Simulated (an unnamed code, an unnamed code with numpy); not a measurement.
# MgO (Periclase): band edges, effective masses and transport, part 2 of 2

How do electrons and holes move in MgO (Periclase)? Find the band edges, their curvature and the transport coefficients against doping.

unnamed code; DFT PBEsol, scalar-relativistic, plane waves, PAW.

So far, gap on the ground-state mesh (eV): step 2 (a first look on a coarse mesh) 4.60; step 3 (relaxing cell and atoms, k-mesh 10×10×10, smearing width 0.02 eV) 4.62. The relaxed cell has a = 4.214 Å (conventional setting).

The database entry behind the starting cell differs from later determinations by our own check (about 0.1 % long), so it need not match the best structure at ambient conditions.

**6. Curvature at the band edges**

The curvature is taken from levels at small steps around each extremum, in 13 directions and at two step lengths.

input.yaml

```yaml
crystal:
  lattice:
    - [0.0, 2.1070990696, 2.1070990696]
    - [2.1070990696, 0.0, 2.1070990696]
    - [2.1070990696, 2.1070990696, 0.0]
  atoms:
    - { symbol: Mg, position: [0.0, 0.0, 0.0] }
    - { symbol: O, position: [0.5, 0.5, 0.5] }
kpoints:
  mp_grid: { grid: [10, 10, 10] }
hamiltonian:
  xc: pbesol
scf:
  occupations: { method: gaussian, width: 0.01 }
  n_extra_bands: 8
output:
  eigenvalues: true
  eigenstates:
    kpoints:
      - [0.0, 0.0, 0.0]
      - [0.0, 0.002682842, 0.002682842]
      - [0.002682842, 0.0, 0.002682842]
      - [0.002682842, 0.002682842, 0.0]
      - [0.001897056, 0.001897056, 0.003794111]
      - [-0.001897056, 0.001897056, 0.0]
      - [0.001897056, 0.003794111, 0.001897056]
      - [-0.001897056, 0.0, 0.001897056]
      [... 98 more points cut here ...]
checkpoint:
  read: start.run
  write: ck
  compress: false
  write_wavefunctions: false
  write_every: 100000
```

Launch:

```bash
$ dft run input.yaml --threads 16 --pin off --max-ram 61440MiB --backend cuda --events-out ev --progress --plain --runs-dir out
```

Numbers of over 12 decimals in the logs are rounded to 6 here.

What it wrote:

```text
[...]
GPU FFT provider: cuFFT
GPU libraries: cuBLAS 13.8.1, cuFFT 12.4.0, cuSOLVER 12.3.2
[...]
Crystal: 2 atoms, lattice volume = 18.710 Å³
Basis set: ecut = 420 eV, 339 PW (Γ)
Bands: 16, of which v1, the nominal top of the filled ones, is band 8 counted from 1 (7 counted from 0)
Symmetry: 48 space group operations
[...]
k-points: 47 of 1000
[...]
GPU buffer pool allocated for 8000 grid points (all kernels)
[...]
SCF iter   6: F=-2475.871428 eV  HF=-2475.871428 eV  |F-HF|=0.00e0  |Δ(HF+E_count)|=    0.00e0  Δρ=6.02e-10  dr2=4.96e-17  ethr=1.00e-12  ⟨swp⟩=1.0  Hψ=1692  notcnv=0
SCF 1 converged in 6 iterations: F = -2475.871428 eV  dr2 = 4.96e-17
[...]
SCF converged after 6 iterations
Free energy (F): -2475.871428 eV
[...]
Internal energy: -2475.871428 eV  (E = F + TS)
E sigma→0 (E₀):  -2475.871428 eV
Fermi energy:    10.304418 eV
[...]
--- Band table (eV; the first three rows and the last of 47) ---
  k-point 0: bands = [... 4 lower, -9.1920, 7.9947, 7.9947, 7.9947, 12.6141, 23.6610, 23.6610, 23.6610, ... 4 higher]
  k-point 1: bands = [... 4 lower, -9.0811, 7.3324, 7.9268, 7.9268, 13.2484, 22.3834, 23.8991, 23.8991, ... 4 higher]
  k-point 2: bands = [... 4 lower, -8.7764, 5.9982, 7.7546, 7.7546, 14.4420, 20.8657, 24.3796, 24.3796, ... 4 higher]
  k-point 46: bands = [... 4 lower, -7.5640, 4.6332, 5.4454, 6.2466, 18.8466, 19.7264, 20.0344, 23.7850, ... 4 higher]
```

The job ended after 1.4 s (1 × NVIDIA GB200 with 16 threads of Arm Neoverse V2, shared host; peak memory 0.97 GiB; 2.1 s of CPU time).

Numbers from this step:

```
gap                             : 4.619 eV
least direct gap at the extrema : 4.619 eV
```

Principal masses from central differences at 0.008 and 0.03 1/Å; none where several bands meet, where no mass tensor could be fitted or where the gap at the point is too small for a parabola. Band extrema:

```csv
band,point,k1,k2,k3,valleys in the zone,degeneracy,E - E_VBM (eV),direct gap there (eV),m1 (m_e),m2 (m_e),m3 (m_e),DOS mass of one valley (m_e),conductivity mass (m_e),non-parabolicity (1/eV)
conduction,"(0,0,0)",0,0,0,1,1,4.619,4.619,0.341,0.341,0.341,0.341,0.341,-
valence,"(0,0,0)",0,0,0,1,3,0,4.619,-,-,-,-,-,-
```

Cartesian directions of the cell. Directional masses, by row:

```csv
band,point,branch from the edge,offset from the edge (eV),m along 100 (m_e),m along 010 (m_e),m along 001 (m_e),m along 110 (m_e),m along 101 (m_e),m along 011 (m_e),m along 111 (m_e)
conduction,"(0,0,0)",1,0,0.341,0.341,0.341,0.341,0.341,0.341,0.341
valence,"(0,0,0)",1,0,2.08,2.08,2.08,5.65,5.65,5.65,3.6
valence,"(0,0,0)",2,0,2.08,2.08,2.08,2.08,2.08,2.08,3.6
valence,"(0,0,0)",3,0,0.381,0.381,0.381,0.342,0.342,0.342,0.33
```

The refined gap is 4.619 eV, within a few meV of the value on the ground-state mesh. The valence top is threefold here, which spin–orbit coupling would split.

**7. Transport from the interpolated bands**

The bands are interpolated by star functions and summed on a fine mesh. With rigid bands and one relaxation time τ, the Seebeck coefficient is free of τ and the conductivities scale with it.

This step: DFT PBEsol, scalar-relativistic, plane waves, PAW (unnamed code with numpy post-processing).

This step gave:

```yaml
hole_density_of_states_mass_at_300_k: 5.1 m_e, all valleys
electron_density_of_states_mass_at_300_k: 0.347 m_e, all valleys; rough where light
gap_used: 4.619 eV
```

Rigid bands, constant relaxation time; rows that the mesh does not resolve are left out; x, y and z agree. Transport, by row, the first 40 of 46 rows:

```csv
T (K),"doping (cm^-3, + holes)",mu - E_VBM (eV),S x (uV/K),sigma/tau x (1/(Ω m s)),kappa_e/tau x (W/(m K s)),S² sigma/tau x (W/(m K² s)),"R_H, B along z (cm³/C)",Lorenz number (1e-8 V²/K²),conductivity mass (m_e),minority/majority carriers,mean S with tau ~ 1/DOS (uV/K)
300,-1.00e21,5.493,-11.8,5.64e19,4.15e14,7.80e9,-0.00624,2.45,0.5,1.50e-93,-3.9
300,-3.00e20,5.051,-24.7,2.03e19,1.47e14,1.24e10,-0.0208,2.42,0.417,1.40e-85,-6.8
300,-1.00e20,4.835,-49.3,7.45e18,5.21e13,1.81e10,-0.0624,2.33,0.378,1.70e-81,-31
300,-3.00e19,4.713,-99.8,2.34e18,1.51e13,2.33e10,-0.208,2.14,0.361,6.40e-79,-70.8
300,-3.00e18,4.611,-265.6,2.41e17,1.36e12,1.70e10,-2.07,1.88,0.351,3.40e-76,-221.3
300,-1.00e18,4.579,-357.4,8.04e16,4.46e11,1.03e10,-6.22,1.85,0.351,3.50e-75,-311.7
300,-1.00e17,4.518,-554.5,8.05e15,4.43e10,2.47e9,-62.1,1.83,0.35,3.70e-73,-508.2
300,1.00e17,0.206,907.6,1.24e15,6.92e9,1.03e9,82.7,1.85,2.26,3.70e-73,859.7
300,1.00e18,0.1464,709.2,1.24e16,6.92e10,6.26e9,8.27,1.85,2.26,3.70e-75,661.3
300,3.00e18,0.118,614.6,3.73e16,2.08e11,1.41e10,2.76,1.85,2.26,4.10e-76,566.8
300,1.00e19,0.0866,511,1.24e17,6.93e11,3.25e10,0.827,1.86,2.26,3.70e-77,463.4
300,3.00e19,0.0576,416.9,3.74e17,2.08e12,6.49e10,0.275,1.86,2.26,4.00e-78,369.7
300,1.00e20,0.0244,314.8,1.25e18,7.01e12,1.24e11,0.082,1.87,2.26,3.30e-79,269.2
300,3.00e20,-0.0099,224.6,3.75e18,2.16e13,1.89e11,0.027,1.92,2.25,2.90e-80,182.7
300,1.00e21,-0.0608,135.1,1.25e19,7.70e13,2.28e11,0.0079,2.05,2.25,1.20e-81,100.4
600,-1.00e21,5.489,-24.3,5.64e19,8.16e14,3.32e10,-0.00624,2.41,0.5,6.60e-47,-7.9
600,-3.00e20,5.045,-49.1,2.02e19,2.82e14,4.86e10,-0.0208,2.33,0.419,1.20e-42,-20.9
600,-1.00e20,4.825,-93.1,7.34e18,9.51e13,6.36e10,-0.0625,2.16,0.384,2.50e-40,-61.5
600,-3.00e19,4.691,-168.5,2.29e18,2.72e13,6.50e10,-0.208,1.98,0.369,1.10e-38,-128.8
600,-1.00e19,4.611,-253.2,7.74e17,8.77e12,4.96e10,-0.625,1.89,0.364,1.60e-37,-208.9
600,-3.00e18,4.54,-353.2,2.34e17,2.59e12,2.91e10,-2.08,1.85,0.362,2.10e-36,-306.9
600,-1.00e18,4.481,-446.8,7.79e16,8.60e11,1.56e10,-6.24,1.84,0.362,1.90e-35,-399.8
600,-1.00e17,4.361,-644.7,7.80e15,8.58e10,3.24e9,-62.4,1.83,0.361,2.00e-33,-597.5
600,1.00e17,0.4678,998,1.23e15,1.39e10,1.23e9,78,1.88,2.28,2.00e-33,948.6
600,1.00e18,0.3487,799.6,1.23e16,1.39e11,7.89e9,7.8,1.88,2.28,2.00e-35,750.2
600,3.00e18,0.2919,705,3.70e16,4.17e11,1.84e10,2.6,1.88,2.28,2.20e-36,655.5
600,1.00e19,0.2295,601.3,1.23e17,1.39e12,4.46e10,0.78,1.88,2.28,2.00e-37,551.9
600,3.00e19,0.1723,506.8,3.70e17,4.18e12,9.51e10,0.26,1.88,2.28,2.20e-38,457.5
600,1.00e20,0.1086,403.7,1.23e18,1.40e13,2.01e11,0.0778,1.89,2.28,1.90e-39,354.7
600,3.00e20,0.0477,310.8,3.70e18,4.23e13,3.57e11,0.0258,1.91,2.29,2.00e-40,262.8
600,1.00e21,-0.0286,213.2,1.23e19,1.45e14,5.58e11,0.00764,1.97,2.3,1.30e-41,167.7
900,-3.00e20,5.035,-72.4,1.99e19,4.02e14,1.05e11,-0.0209,2.24,0.424,3.40e-28,-36.3
900,-1.00e20,4.806,-129.9,7.19e18,1.33e14,1.21e11,-0.0626,2.05,0.392,2.00e-26,-89.2
900,-3.00e19,4.653,-215.8,2.23e18,3.84e13,1.04e11,-0.209,1.91,0.379,4.70e-25,-170.5
900,-1.00e19,4.549,-304.7,7.52e17,1.26e13,6.99e10,-0.626,1.86,0.375,5.40e-24,-257
900,-3.00e18,4.449,-406.3,2.27e17,3.75e12,3.74e10,-2.09,1.84,0.373,6.50e-23,-357.7
900,-1.00e18,4.362,-500.4,7.56e16,1.25e12,1.89e10,-6.26,1.83,0.373,6.00e-22,-451.4
900,-1.00e17,4.183,-698.5,7.57e15,1.25e11,3.69e9,-62.6,1.83,0.372,6.10e-20,-649.4
900,1.00e17,0.7516,1054,1.21e15,2.07e10,1.34e9,74.7,1.9,2.33,6.10e-20,999.6
900,1.00e18,0.573,855.4,1.21e16,2.07e11,8.85e9,7.47,1.9,2.33,6.10e-22,801.2
```

Mean of the diagonal. Table of Seebeck coefficient by p-type doping:

```csv
p-type doping (cm^-3),300 K (μV/K),600 K (μV/K),900 K (μV/K)
1.0e17,908,998,1054
1.0e18,709,800,855
3.0e18,615,705,761
1.0e19,511,601,657
3.0e19,417,507,562
1.0e20,315,404,459
3.0e20,225,311,366
1.0e21,135,213,266
```

The density of states by energy, zero at the valence-band maximum; read off at these points:

energy (eV), density of states (states/eV/cell) and a bar:
```
   -1.500       1.62 #################
   -1.250       2.51 ##########################
   -1.000       2.67 ###########################
   -0.750       2.86 #############################
   -0.700       2.93 ##############################
   -0.500       1.60 ################
   -0.250       0.86 #########
    0.000       0.10 #
    0.250       0.00 
    0.500       0.00 
    0.750       0.00 
    1.000       0.00 
    1.250       0.00 
    1.500       0.00 
    1.750       0.00 
    2.000       0.00 
    2.250       0.00 
    2.500       0.00 
    2.750       0.00 
    3.000       0.00 
    3.250       0.00 
    3.500       0.00 
    3.750       0.00 
    4.000       0.00 
    4.250       0.00 
    4.500       0.00 
    4.750       0.01 
    5.000       0.02 
    5.250       0.03 
    5.500       0.04 
    5.750       0.05 
    6.000       0.07 #
```

Settings: bands on 20×20×20 points, 1607 star functions (5 a point), sums on 120×120×120; no shift of the gap.

The thermal density-of-states mass of electrons, 0.35 mₑ, agrees with 0.34 mₑ from the curvature and the valley count.

**8. What came out**

- gap: 4.619 eV, direct
- valence-band maximum: k = (0, 0, 0)
- conduction-band minimum: k = (0, 0, 0)
- electron masses (mₑ): 0.341, 0.341, 0.341
- hole masses along [100], from the top branch down (mₑ): 2.08, 2.08, 0.381
- hole masses along [111], from the top branch down (mₑ): 3.6, 3.6, 0.33
- Seebeck coefficient at 300 K, p-type 1e19 cm⁻³ (x, y, z): 511, 511, 511 µV/K

MgO (Periclase) has a direct gap of 4.62 eV at this level, from k = (0, 0, 0) to k = (0, 0, 0), with conductivity masses of 0.34 mₑ (from the curvature) for electrons and 2.3 mₑ (thermal average) for holes. The conduction valley is nearly isotropic. The valence top is 3-fold degenerate, so holes have several branches whose masses depend on direction. At 1e20 cm⁻³ and 300 K the power factor over τ is larger for holes, by a factor of 6.9; equal relaxation times are assumed, which favours heavy bands. Between 1e17 and 1e18 cm⁻³ the Seebeck coefficient of holes falls by 198 µV/K, the (k/e) ln 10 = 198 µV/K a decade of a non-degenerate gas. Semilocal functionals usually give gaps that are too small, and light masses that are too light along with them. Without spin–orbit coupling the valence top is threefold; the coupling would split off one band and change the heavy-hole masses. Heavy hole masses rest on level differences of a few meV, which the changing plane-wave count disturbs at this cutoff; they can be off by a quarter.

Comparison with the measured values:

```
                 quantity  measured           PBEsol
band gap (least gap) (eV)      7.83  4.62 (-3.21 eV)
```

Measured values from arxiv:0908.1581 (2009).

**Verdict.** The band gap is off by -3.21 eV: a clear miss. Local and semilocal functionals usually give gaps below the measured ones. Zero-point and thermal motion shift the measured gap.

[Launcher and loader lines and one remark on files are left out of these logs.]

[Logs are printed without paths, hosts, clocks, repeated set-up lines and the standing remarks that a program may print on its own settings, such as how far it seeks lower states.]

[Hosts, paths, dates, database ids (printed as entryN), source tags and the programs' standing remarks are cut or masked in the printed files.]
